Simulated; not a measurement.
# Pb_Zn in ZnO (P6_3mc), charge +1

One charge state (+1) of a substitutional impurity in ZnO (P6_3mc), run in a cell of 72 host atoms with 1 Zn taken out and 1 Pb put in.

Program: an electronic-structure code. Level of theory: plane-wave PAW DFT, r2SCAN; relaxation and single points of a defect supercell at fixed charge in a uniform background. Results are calculated unless marked as measured.

### Step 1. The starting structure

The cell holds 72 atoms: 35 Zn, 36 O and 1 Pb. Cell: a = 9.705 Å, b = 9.705 Å, c = 10.424 Å, α = 90.0°, β = 90.0°, γ = 120.0°. It derives from ZnO (space group P6_3mc). Nearest the centre at fractional (0.444, 0.556, 0.500): Pb38 at 0.00 Å, O11 at 1.97 Å, O43 at 1.97 Å, O35 at 1.97 Å, O40 at 1.98 Å, Zn9 at 3.21 Å, Zn41 at 3.21 Å, Zn13 at 3.21 Å. The cell carries charge +1.

Screening for the image-charge correction: ε∞ = (5.30, 5.30, 5.34), ε0 = (10.07, 10.07, 10.93), from a response run on this crystal (DFPT, PBEsol) at that run's own cell.

The cell's shortest repeat is 9.7 Å.

Spin is on, and the cell's moment is fixed at 1 μB.

### Step 2. Geometry, r2SCAN

Each atom starts 0.05 Å or so off its site in a random direction: a symmetric start keeps its symmetry, and would miss off-centre moves and Jahn–Teller distortions. Forces are taken at one point at (¼, ¼, ¼). The cell holds 1 electron fewer than the neutral one, with a uniform background that keeps it neutral on the whole. The electron count is odd, so at least one spin is unpaired; this run locks the moment at 1 μB.

File qp1_M1.relax/input.yaml:

```yaml
crystal:
  lattice:
    - [9.70468648, 0.0, 0.0]
    - [-4.85234324, 8.40450503, 0.0]
    - [0.0, 0.0, 10.424417]
  atoms:
    - { symbol: Zn, position: [0.22222222, 0.11111111, 0.25020876] }
    - { symbol: Zn, position: [0.11111111, 0.22222222, 0.00020876] }
    - { symbol: O, position: [0.22222222, 0.11111111, 0.43994624] }
    - { symbol: O, position: [0.11111111, 0.22222222, 0.18994624] }
    - { symbol: Zn, position: [0.22222222, 0.11111111, 0.75020876] }
    - { symbol: Zn, position: [0.11111111, 0.22222222, 0.50020876] }
    - { symbol: O, position: [0.22222222, 0.11111111, 0.93994624] }
    - { symbol: O, position: [0.11111111, 0.22222222, 0.68994624] }
    - { symbol: Zn, position: [0.22222222, 0.44444444, 0.25020876] }
    - { symbol: Zn, position: [0.11111111, 0.55555556, 0.00020876] }
    - { symbol: O, position: [0.22222222, 0.44444444, 0.43994624] }
    - { symbol: O, position: [0.11111111, 0.55555556, 0.18994624] }
    - { symbol: Zn, position: [0.22222222, 0.44444444, 0.75020876] }
    - { symbol: Zn, position: [0.11111111, 0.55555556, 0.50020876] }
    - { symbol: O, position: [0.22222222, 0.44444444, 0.93994624] }
    - { symbol: O, position: [0.11111111, 0.55555556, 0.68994624] }
    - { symbol: Zn, position: [0.22222222, 0.77777778, 0.25020876] }
    - { symbol: Zn, position: [0.11111111, 0.88888889, 0.00020876] }
    - { symbol: O, position: [0.22222222, 0.77777778, 0.43994624] }
    - { symbol: O, position: [0.11111111, 0.88888889, 0.18994624] }
    - { symbol: Zn, position: [0.22222222, 0.77777778, 0.75020876] }
    - { symbol: Zn, position: [0.11111111, 0.88888889, 0.50020876] }
    - { symbol: O, position: [0.22222222, 0.77777778, 0.93994624] }
    - { symbol: O, position: [0.11111111, 0.88888889, 0.68994624] }
    - { symbol: Zn, position: [0.55555556, 0.11111111, 0.25020876] }
    - { symbol: Zn, position: [0.44444444, 0.22222222, 0.00020876] }
    - { symbol: O, position: [0.55555556, 0.11111111, 0.43994624] }
    - { symbol: O, position: [0.44444444, 0.22222222, 0.18994624] }
    - { symbol: Zn, position: [0.55555556, 0.11111111, 0.75020876] }
    - { symbol: Zn, position: [0.44444444, 0.22222222, 0.50020876] }
    - { symbol: O, position: [0.55555556, 0.11111111, 0.93994624] }
    - { symbol: O, position: [0.44444444, 0.22222222, 0.68994624] }
    - { symbol: Zn, position: [0.55555556, 0.44444444, 0.25020876] }
    - { symbol: Zn, position: [0.44444444, 0.55555556, 0.00020876] }
    - { symbol: O, position: [0.55555556, 0.44444444, 0.43994624] }
    - { symbol: O, position: [0.44444444, 0.55555556, 0.18994624] }
    - { symbol: Zn, position: [0.55555556, 0.44444444, 0.75020876] }
    - { symbol: Pb, position: [0.44444444, 0.55555556, 0.50020876] }
    - { symbol: O, position: [0.55555556, 0.44444444, 0.93994624] }
    - { symbol: O, position: [0.44444444, 0.55555556, 0.68994624] }
    - { symbol: Zn, position: [0.55555556, 0.77777778, 0.25020876] }
    - { symbol: Zn, position: [0.44444444, 0.88888889, 0.00020876] }
    - { symbol: O, position: [0.55555556, 0.77777778, 0.43994624] }
    - { symbol: O, position: [0.44444444, 0.88888889, 0.18994624] }
    - { symbol: Zn, position: [0.55555556, 0.77777778, 0.75020876] }
    - { symbol: Zn, position: [0.44444444, 0.88888889, 0.50020876] }
    - { symbol: O, position: [0.55555556, 0.77777778, 0.93994624] }
    - { symbol: O, position: [0.44444444, 0.88888889, 0.68994624] }
    - { symbol: Zn, position: [0.88888889, 0.11111111, 0.25020876] }
    - { symbol: Zn, position: [0.77777778, 0.22222222, 0.00020876] }
    - { symbol: O, position: [0.88888889, 0.11111111, 0.43994624] }
    - { symbol: O, position: [0.77777778, 0.22222222, 0.18994624] }
    - { symbol: Zn, position: [0.88888889, 0.11111111, 0.75020876] }
    - { symbol: Zn, position: [0.77777778, 0.22222222, 0.50020876] }
    - { symbol: O, position: [0.88888889, 0.11111111, 0.93994624] }
    - { symbol: O, position: [0.77777778, 0.22222222, 0.68994624] }
    - { symbol: Zn, position: [0.88888889, 0.44444444, 0.25020876] }
    - { symbol: Zn, position: [0.77777778, 0.55555556, 0.00020876] }
    - { symbol: O, position: [0.88888889, 0.44444444, 0.43994624] }
    - { symbol: O, position: [0.77777778, 0.55555556, 0.18994624] }
    - { symbol: Zn, position: [0.88888889, 0.44444444, 0.75020876] }
    - { symbol: Zn, position: [0.77777778, 0.55555556, 0.50020876] }
    - { symbol: O, position: [0.88888889, 0.44444444, 0.93994624] }
    - { symbol: O, position: [0.77777778, 0.55555556, 0.68994624] }
    - { symbol: Zn, position: [0.88888889, 0.77777778, 0.25020876] }
    - { symbol: Zn, position: [0.77777778, 0.88888889, 0.00020876] }
    - { symbol: O, position: [0.88888889, 0.77777778, 0.43994624] }
    - { symbol: O, position: [0.77777778, 0.88888889, 0.18994624] }
    - { symbol: Zn, position: [0.88888889, 0.77777778, 0.75020876] }
    - { symbol: Zn, position: [0.77777778, 0.88888889, 0.50020876] }
    - { symbol: O, position: [0.88888889, 0.77777778, 0.93994624] }
    - { symbol: O, position: [0.77777778, 0.88888889, 0.68994624] }
  host:
    repeats: [3, 3, 2]
    atoms:
      - { symbol: Zn, position: [0.66666667, 0.33333333, 0.50041752] }
      - { symbol: Zn, position: [0.33333333, 0.66666667, 0.00041752] }
      - { symbol: O, position: [0.66666667, 0.33333333, 0.87989248] }
      - { symbol: O, position: [0.33333333, 0.66666667, 0.37989248] }
total_charge: 1
basis:
  ecutwfc: 500
  xc_grid: 2
hamiltonian:
  xc: r2scan
  pseudopotentials: { kind: paw, paw: { folder: soft_1 } }
kpoints:
  mp_grid: { grid: [1, 1, 1], shift: [0.25, 0.25, 0.25] }
magnetization:
  spin_polarized: true
  initial_magnetization: 1
  spin_locking: { lock_magnetization: hard }
scf:
  occupations: { method: fixed }
  max_iter: 100
output:
  forces: true
  charged_corrections:
    epsilon: [5.3, 5.3, 5.34]
    static_epsilon: [10.07, 10.07, 10.93]
    defect_position: [0.444444, 0.555556, 0.500209]
relax:
  f_tol: 0.02
  max_steps: 80
  random_displacement: { amplitude: 0.05, seed: 86 }
checkpoint:
  write: "../qp1_M1.relax.run"
  compress: false
  write_wavefunctions: true
  write_every: 100000
```

Run with:

```
dft run input.yaml --threads 4 --pin off --max-ram 15073MiB --backend cpu --events-out ev --progress --plain --runs-dir out
```

Numbers of over 12 decimals in the logs are rounded to 6 here.

The program printed:

```text
[... repeated set-up lines and file paths are left out, and long positions are rounded to six places ...]
Warning: This run holds its total moment fixed (magnetization.spin_locking.lock_magnetization: hard) and mixes its density by anderson or broyden (scf.mixing.algorithm, typed or taken by auto). [...]
Engine: dft, aarch64-unknown-linux-gnu
Pseudopotentials: kind: paw
Pseudopotential: Zn, paw, valence charge 12, recommended cutoff 500 eV (meta_gga), soft_1/Zn.paw
Pseudopotential: O, paw, valence charge 6, recommended cutoff 500 eV (meta_gga), soft_1/O.paw
Pseudopotential: Pb, paw, valence charge 14, recommended cutoff 500 eV (meta_gga), soft_1/Pb.paw
Functional definition: r2SCAN
  parameter k0 = 0.174
  parameter k1 = 0.065
  parameter a1 = 4.9479
  exchange = r2scan_x(k0 = k0, k1 = k1, a1 = a1)
  correlation = r2scan_c
Crystal: 72 atoms, lattice volume = 850.248 Å³
Basis set: ecut = 500 eV, 21561 PW (Γ), exchange–correlation on 144×144×160 points (8 copies of the dense FFT grid, shifted against one another)
Bands: 397, of which v1, the nominal top of the filled ones, is band 325 counted from 1 (324 counted from 0)
Symmetry: 1 space group operations
k-points: 1
Non-local potential: Zn, projectors of the file, l = 0: 2, l = 1: 2, l = 2: 3, l = 3: 1
Non-local potential: O, projectors of the file, l = 0: 2, l = 1: 2, l = 2: 1
Non-local potential: Pb, projectors of the file, l = 0: 2, l = 1: 2, l = 2: 2, l = 3: 1
PAW form: soft (Blöchl's): semilocal exchange-correlation on the pseudo side does not see the compensation charge
PAW frozen core: Zn, regenerated for the run's functional (the file was generated under x = pbe(κ = 0.804, μ = 0.219515), c = pbe(β = 0.066725))
PAW frozen core: O, regenerated for the run's functional (the file was generated under x = pbe(κ = 0.804, μ = 0.219515), c = pbe(β = 0.066725))
PAW frozen core: Pb, regenerated for the run's functional (the file was generated under x = pbe(κ = 0.804, μ = 0.219515), c = pbe(β = 0.066725))
PAW one-centre angular grid: Zn, 590 points (default); XC on 160 Gauss nodes
PAW one-centre angular grid: O, 302 points (default); XC on 160 Gauss nodes
PAW one-centre angular grid: Pb, 590 points (default); XC on 160 Gauss nodes
Initial density: superposition of atomic densities (chi_scale 0.1, normalization cell, long waves kept (reshape's long-wave potential 0.49 eV rms))
Starting moments: Σ|m| = 1 μB on 72 of 72 sites
Initial wavefunctions: pseudopotential atomic-orbital guess
Functional: x = r2scan, c = r2scan; τ floored in thin density (d = 2e-4 eV/Å³)
SCF iter   1: F=—  HF=-148844.392582 eV  |F-HF|=—  |Δ(HF+E_count)|=         —  Δρ=6.75e-2 (↑6.50e-2 ↓6.75e-2)  dr2=9.43e1  dr2_τ=4.35e-1  dr2_m=1.42e-2  M=1.000 μB ∫|m|=1.002 μB  β_m=1.20  ethr=3.10e-3  ⟨swp⟩=5.0  Hψ=2908  notcnv=0  defer=138
preconditioner: auto → Resta (q_TF=auto, 2.608 Å⁻¹)  ε∞=5.6  [insulator: Δε(μ)=0.872 eV  Ē_g=15.165 eV  n_scr=242 (ndim 8)  ℏωp=32.4 eV  f_vac=0.000  ε∞_Penn≈5.6]
spin=Collinear: Resta preconditioning applied to the charge; magnetization (m = ρ↑ − ρ↓) channel mixes plain (no charge-response kernel on spin).
SCF iter   2: F=—  HF=-148823.842713 eV  |F-HF|=—  |Δ(HF+E_count)|=    2.05e1  Δρ=3.53e-2 (↑3.53e-2 ↓3.52e-2)  dr2=3.30e1  dr2_τ=8.99e-2  dr2_m=3.78e-3  M=1.000 μB ∫|m|=1.037 μB  β_m=1.20  ethr=3.10e-3  ⟨swp⟩=3.0  Hψ=1447  notcnv=0  defer=139  κ⁻¹=1.0e0(r=1)
SCF iter   3: F=—  HF=-148818.651507 eV  |F-HF|=—  |Δ(HF+E_count)|=    5.19e0  Δρ=9.55e-3 (↑9.55e-3 ↓8.99e-3)  dr2=3.23e0  dr2_τ=1.87e-2  dr2_m=1.72e-2  M=1.000 μB ∫|m|=1.131 μB  β_m=1.20  ethr=3.10e-3  ⟨swp⟩=3.0  Hψ=1345  notcnv=0  defer=141  κ⁻¹=1.8e-2(r=2)
SCF iter   4: F=—  HF=-148817.967173 eV  |F-HF|=—  |Δ(HF+E_count)|=   6.84e-1  Δρ=5.14e-3 (↑4.83e-3 ↓5.14e-3)  dr2=6.95e-1  dr2_τ=8.53e-3  dr2_m=7.38e-3  M=1.000 μB ∫|m|=1.195 μB  β_m=1.20  ethr=4.98e-4  ⟨swp⟩=3.0  Hψ=1491  notcnv=0  defer=141  κ⁻¹=9.0e-3(r=3)
SCF iter   5: F=—  HF=-148818.351318 eV  |F-HF|=—  |Δ(HF+E_count)|=   3.84e-1  Δρ=4.04e-3 (↑4.04e-3 ↓3.95e-3)  dr2=2.42e-1  dr2_τ=2.13e-3  dr2_m=9.80e-4  M=1.000 μB ∫|m|=1.164 μB  β_m=1.20  ethr=1.07e-4  ⟨swp⟩=3.0  Hψ=1318  notcnv=0  defer=141  κ⁻¹=1.5e-3(r=4)
SCF iter   6: F=—  HF=-148818.503959 eV  |F-HF|=—  |Δ(HF+E_count)|=   1.53e-1  Δρ=2.20e-3 (↑2.08e-3 ↓2.20e-3)  dr2=7.98e-2  dr2_τ=5.66e-4  dr2_m=2.72e-4  M=1.000 μB ∫|m|=1.143 μB  β_m=1.20  ethr=3.72e-5  ⟨swp⟩=2.5  Hψ=1522  notcnv=0  defer=141  κ⁻¹=4.9e-4(r=5)
SCF iter   7: F=—  HF=-148818.485263 eV  |F-HF|=—  |Δ(HF+E_count)|=   1.87e-2  Δρ=7.53e-4 (↑7.53e-4 ↓7.23e-4)  dr2=1.13e-2  dr2_τ=8.29e-5  dr2_m=1.31e-4  M=1.000 μB ∫|m|=1.150 μB  β_m=1.20  ethr=1.23e-5  ⟨swp⟩=3.0  Hψ=1279  notcnv=0  defer=141  κ⁻¹=9.1e-5(r=6)
SCF iter   8: F=—  HF=-148818.475039 eV  |F-HF|=—  |Δ(HF+E_count)|=   1.02e-2  Δρ=4.07e-4 (↑4.07e-4 ↓3.92e-4)  dr2=2.10e-3  dr2_τ=2.47e-5  dr2_m=9.17e-6  M=1.000 μB ∫|m|=1.151 μB  β_m=1.20  ethr=1.74e-6  ⟨swp⟩=2.0  Hψ=1279  notcnv=0  defer=141  κ⁻¹=1.9e-5(r=7)
SCF iter   9: F=—  HF=-148818.483324 eV  |F-HF|=—  |Δ(HF+E_count)|=   8.28e-3  Δρ=3.31e-4 (↑3.20e-4 ↓3.31e-4)  dr2=1.28e-3  dr2_τ=6.96e-6  dr2_m=2.43e-6  M=1.000 μB ∫|m|=1.151 μB  β_m=1.20  ethr=3.24e-7  ⟨swp⟩=2.5  Hψ=1316  notcnv=0  defer=141  κ⁻¹=3.3e-6(r=8)
[...]
relax step   5: F+E_penalty+E_count = -148821.20707855 eV  Δ(F+E_penalty+E_count) = -4.355e-4 eV  max|allowed force component| = 1.669e-2 eV/Å  Δτ_max = 0.0173 Å  (9 SCF iters, accepted)
NSCF: frozen V_eff on 1 k-points
the band table was solved once a step of the walk had ended and its energy, with any forces and stress, was formed, with the checks that follow a solve (3137 applications of the Hamiltonian). They found nothing against the state; [...]
iter 1 solved again at ethr=6.15e-12 eV; its pass at ethr=3.10e-3 eV (dr2=3.99e-8 eV) is discarded
SCF iter   1: F=—  HF=-148821.207078 eV  |F-HF|=—  |Δ(HF+E_count)|=         —  Δρ=1.46e-6 (↑1.45e-6 ↓1.46e-6)  dr2=3.99e-8  dr2_τ=3.98e-10  dr2_m=3.84e-10  M=1.000 μB ∫|m|=1.229 μB  β_m=1.20  ethr=6.15e-12  ⟨swp⟩=2.0  Hψ=2831  notcnv=0
SCF iter   2: F=-148821.207079 eV  HF=-148821.207079 eV  |F-HF|=3.03e-8  |Δ(HF+E_count)|=   3.31e-8  Δρ=1.10e-6 (↑1.10e-6 ↓1.09e-6)  dr2=2.43e-8  dr2_τ=2.08e-10  dr2_m=1.47e-11  M=1.000 μB ∫|m|=1.229 μB  ethr=6.14e-12  ⟨swp⟩=3.0  Hψ=1745  notcnv=0
SCF 6 converged in 2 iterations: F = -148821.207079 eV  dr2 = 2.43e-8
NSCF: frozen V_eff on 1 k-points
the band table was solved once a step of the walk had ended and its energy, with any forces and stress, was formed, with the checks that follow a solve (2256 applications of the Hamiltonian). They found nothing against the state; [...]
SCF converged after 2 iterations
Stability not checked: this state was not tested for a lower state beside it, because the mixer in use, unlike msr1, does not test its closes by its own steps (another_mixer; see scf.mixing.algorithm and scf.lower_state_search)
Magnetization: 1.0000 μB (325.0000 up, 324.0000 down)
Absolute magnetization: 1.1773 μB (∫|ρ↑−ρ↓|, with the PAW one-centre terms)
Spin contamination: 0.0046 ħ² per cell (⟨S²⟩ above its minimum at these occupations)
Per-site moments (μB) at R_I (Å): [(0.00032711, 0.808675), (0.00053495, 0.809070), (0.00392962, 0.807992), [... 69 left out ...]
Free energy (F): -148821.207079 eV
Harris-Foulkes:  -148821.207079 eV  (|F-HF|=3.03e-8)
Internal energy: -148821.207079 eV  (E = F + TS)
E sigma→0 (E₀):  -148821.207079 eV
Fermi energy:    7.658599 (↑ 7.658599, ↓ 7.005108) eV
--- Per-component energies (eV) ---
  E_band       = 911.414257
  E_kinetic    = 11486.446711
  E_local      = -78871.669734  (includes V_loc(G=0)·N_el)
  E_nonlocal   = 31284.444717
  E_hartree    = 29780.178188
  E_xc         = -5162.966762
  E_vxc        = -5577.688950  (∫ρ·V_xc dr)
  E_paw        = -83507.047205  (= ΣΔE_a)
  E_vpaw       = -17301.020079  (= ΣTr[D̂ρ^β])
  E_aug_tail   = 0.011506  (compensation charges beyond the density's cutoff)
  E_vtau       = 330.535904  (kinetic-family band-sum trace: ∫τ·v_τ [+ j·A + Jᵃ·Aᵃ] dr)
  E_ewald      = -53824.028330
  E_core_change = -6.576169  (= ΣΔE_core)
  E_smearing   = -0.000000  (= −TS)
  E_closure    = -0.000000  (closes the sum)
  E_deformation_potential = 14.432945  (in the stress; not in F)
  Σ components = -148821.207079   (vs F -148821.207079, Δ=0.00e0)
--- Forces (eV/Å), atoms counted from 1 ---
  atom   1  Zn     0.00097156    -0.00798479     0.00096185
  atom   2  Zn    -0.00133658     0.00676017    -0.00020781
  [... 6 atoms left out ...]
  atom   9  Zn     0.00129567    -0.00645151     0.00039060
  [... 1 atom left out ...]
  atom  11  O      0.01062429    -0.01497076     0.00019983
  [... 1 atom left out ...]
  atom  13  Zn     0.00104531    -0.00493868    -0.00016352
  [... 19 atoms left out ...]
  atom  33  Zn     0.00109356    -0.00613523     0.00044246
  [... 1 atom left out ...]
  atom  35  O     -0.01153281    -0.00903011     0.00017137
  [... 2 atoms left out ...]
  atom  38  Pb     0.00195428    -0.00295333     0.00617131
  [... 1 atom left out ...]
  atom  40  O      0.00015359     0.00544670    -0.00395712
  atom  41  Zn     0.00007989    -0.00781522    -0.00277725
  [... 1 atom left out ...]
  atom  43  O      0.00076566     0.01674525     0.00153072
  [... 1 atom left out ...]
  atom  45  Zn     0.00065069    -0.00599807     0.00114698
  [... 27 atoms left out ...]
  max |Σ_I F_I| component: 2.91e-2 eV/Å
--- Charged-cell corrections in eV (Makov–Payne, q = +1.000 e, ε = [10.070, 10.070, 10.930]) ---
  F (periodic)     = -148821.207079  (uncorrected; the corrections below are reported, never added to it)
  E_corr1          = +0.209311  (monopole, q²α_M/2ε̄L, of the cell on which ε is isotropic)
  F Makov-Payne    = -148820.997767  (F + E_corr1; no measured alignment; for a localised charge, not one spread in a band: unchecked)
  no potential alignment in this run, which stands beside a crystal: run the host's input off dft write-host-input, and read the two finished runs by dft place-levels (neither reads a slab, a wire or a sheet, whose cell leaves a vacuum)
--- Band table (eV) ---
  k-point 0 ↑: bands = ["-12.2243", "-12.2060", "-12.1847", "-12.1026", [... 389 left out ...] "17.9360", "17.9876", "18.0700", "18.1030"]
  k-point 0 ↓: bands = ["-11.9907", "-11.9383", "-11.9199", "-11.8387", [... 389 left out ...] "17.9503", "17.9995", "18.0811", "18.1088"]
--- Relaxed structure (5 steps of the walk, 5 accepted, 0 SCFs on fresh bases) ---
  F+E_penalty+E_count = -148821.20707855 eV   max|allowed force component| = 1.669e-2 eV/Å
  atoms:
    - { symbol: Zn, position: [0.222485, 0.109832, 0.250300] }
    - { symbol: Zn, position: [0.109326, 0.217792, 0.000216] }
    [... 6 atoms left out ...]
    - { symbol: Zn, position: [0.216956, 0.441178, 0.239104] }
    [... 1 atom left out ...]
    - { symbol: O, position: [0.198281, 0.431833, 0.431172] }
    [... 1 atom left out ...]
    - { symbol: Zn, position: [0.214004, 0.439538, 0.760530] }
    [... 19 atoms left out ...]
    - { symbol: Zn, position: [0.558987, 0.441374, 0.239535] }
    [... 1 atom left out ...]
    - { symbol: O, position: [0.566698, 0.433251, 0.431716] }
    [... 2 atoms left out ...]
    - { symbol: Pb, position: [0.443496, 0.555147, 0.502475] }
    [... 1 atom left out ...]
    - { symbol: O, position: [0.444921, 0.555076, 0.716003] }
    - { symbol: Zn, position: [0.559149, 0.783200, 0.239346] }
    [... 1 atom left out ...]
    - { symbol: O, position: [0.567436, 0.800287, 0.431466] }
    [... 1 atom left out ...]
    - { symbol: Zn, position: [0.560611, 0.786092, 0.760429] }
    [... 27 atoms left out ...]
```

Elapsed: 8.8 min, on 4 threads of Arm Neoverse V1, shared host; peak memory 5.1 GiB; 35 min of CPU time.

The steps of the relaxation:

```csv
step,energy less that of the first step (eV),largest force component (eV/Å)
1,0.0000,4.0259
2,-2.0845,1.1901
3,-2.7085,0.1414
4,-2.7210,0.0386
5,-2.7214,0.0167
```

The atoms that moved most (Å, from the sites as typed, ahead of the random displacement, the mean shift of all atoms taken out):

```csv
atom,dx,dy,dz,length
O40,0.002,0.000,0.269,0.269
O11,-0.176,-0.102,-0.094,0.225
O43,0.001,0.193,-0.091,0.213
O35,0.157,-0.090,-0.089,0.202
Zn37,0.067,-0.037,0.102,0.128
Zn9,-0.040,-0.024,-0.119,0.128
Zn45,0.004,0.073,0.104,0.127
Zn13,-0.061,-0.038,0.105,0.127
```

The largest force component ends at 0.0167 eV/Å, within the tolerance of 0.02 eV/Å. The energy fell by 2.72 eV, counted from the randomly displaced start.

Neighbours of Pb38 at the end:

```csv
atom,distance (Å)
O35,2.188
O43,2.189
O11,2.191
O40,2.226
O36,3.201
Zn14,3.297
Zn46,3.300
Zn6,3.301
Zn30,3.307
Zn70,3.307
Zn62,3.310
Zn13,3.310
Zn45,3.316
Zn37,3.323
Zn9,3.341
Zn41,3.346
```

[end of part 1 of 2]

[Logs are printed without paths, hosts, clocks, repeated set-up lines and the standing remarks that a program may print on its own settings, such as how far it seeks lower states.]

[Hosts, paths, dates, database ids (printed as entryN), source tags and the programs' standing remarks are cut or masked in the printed files.]

[A defect's name tells the site on which it was built; relaxed atoms can leave that site.]

[For some hosts the program warned that the k-mesh of the response run may be too coarse for force constants and the static dielectric constant; such warnings are not shown here.]
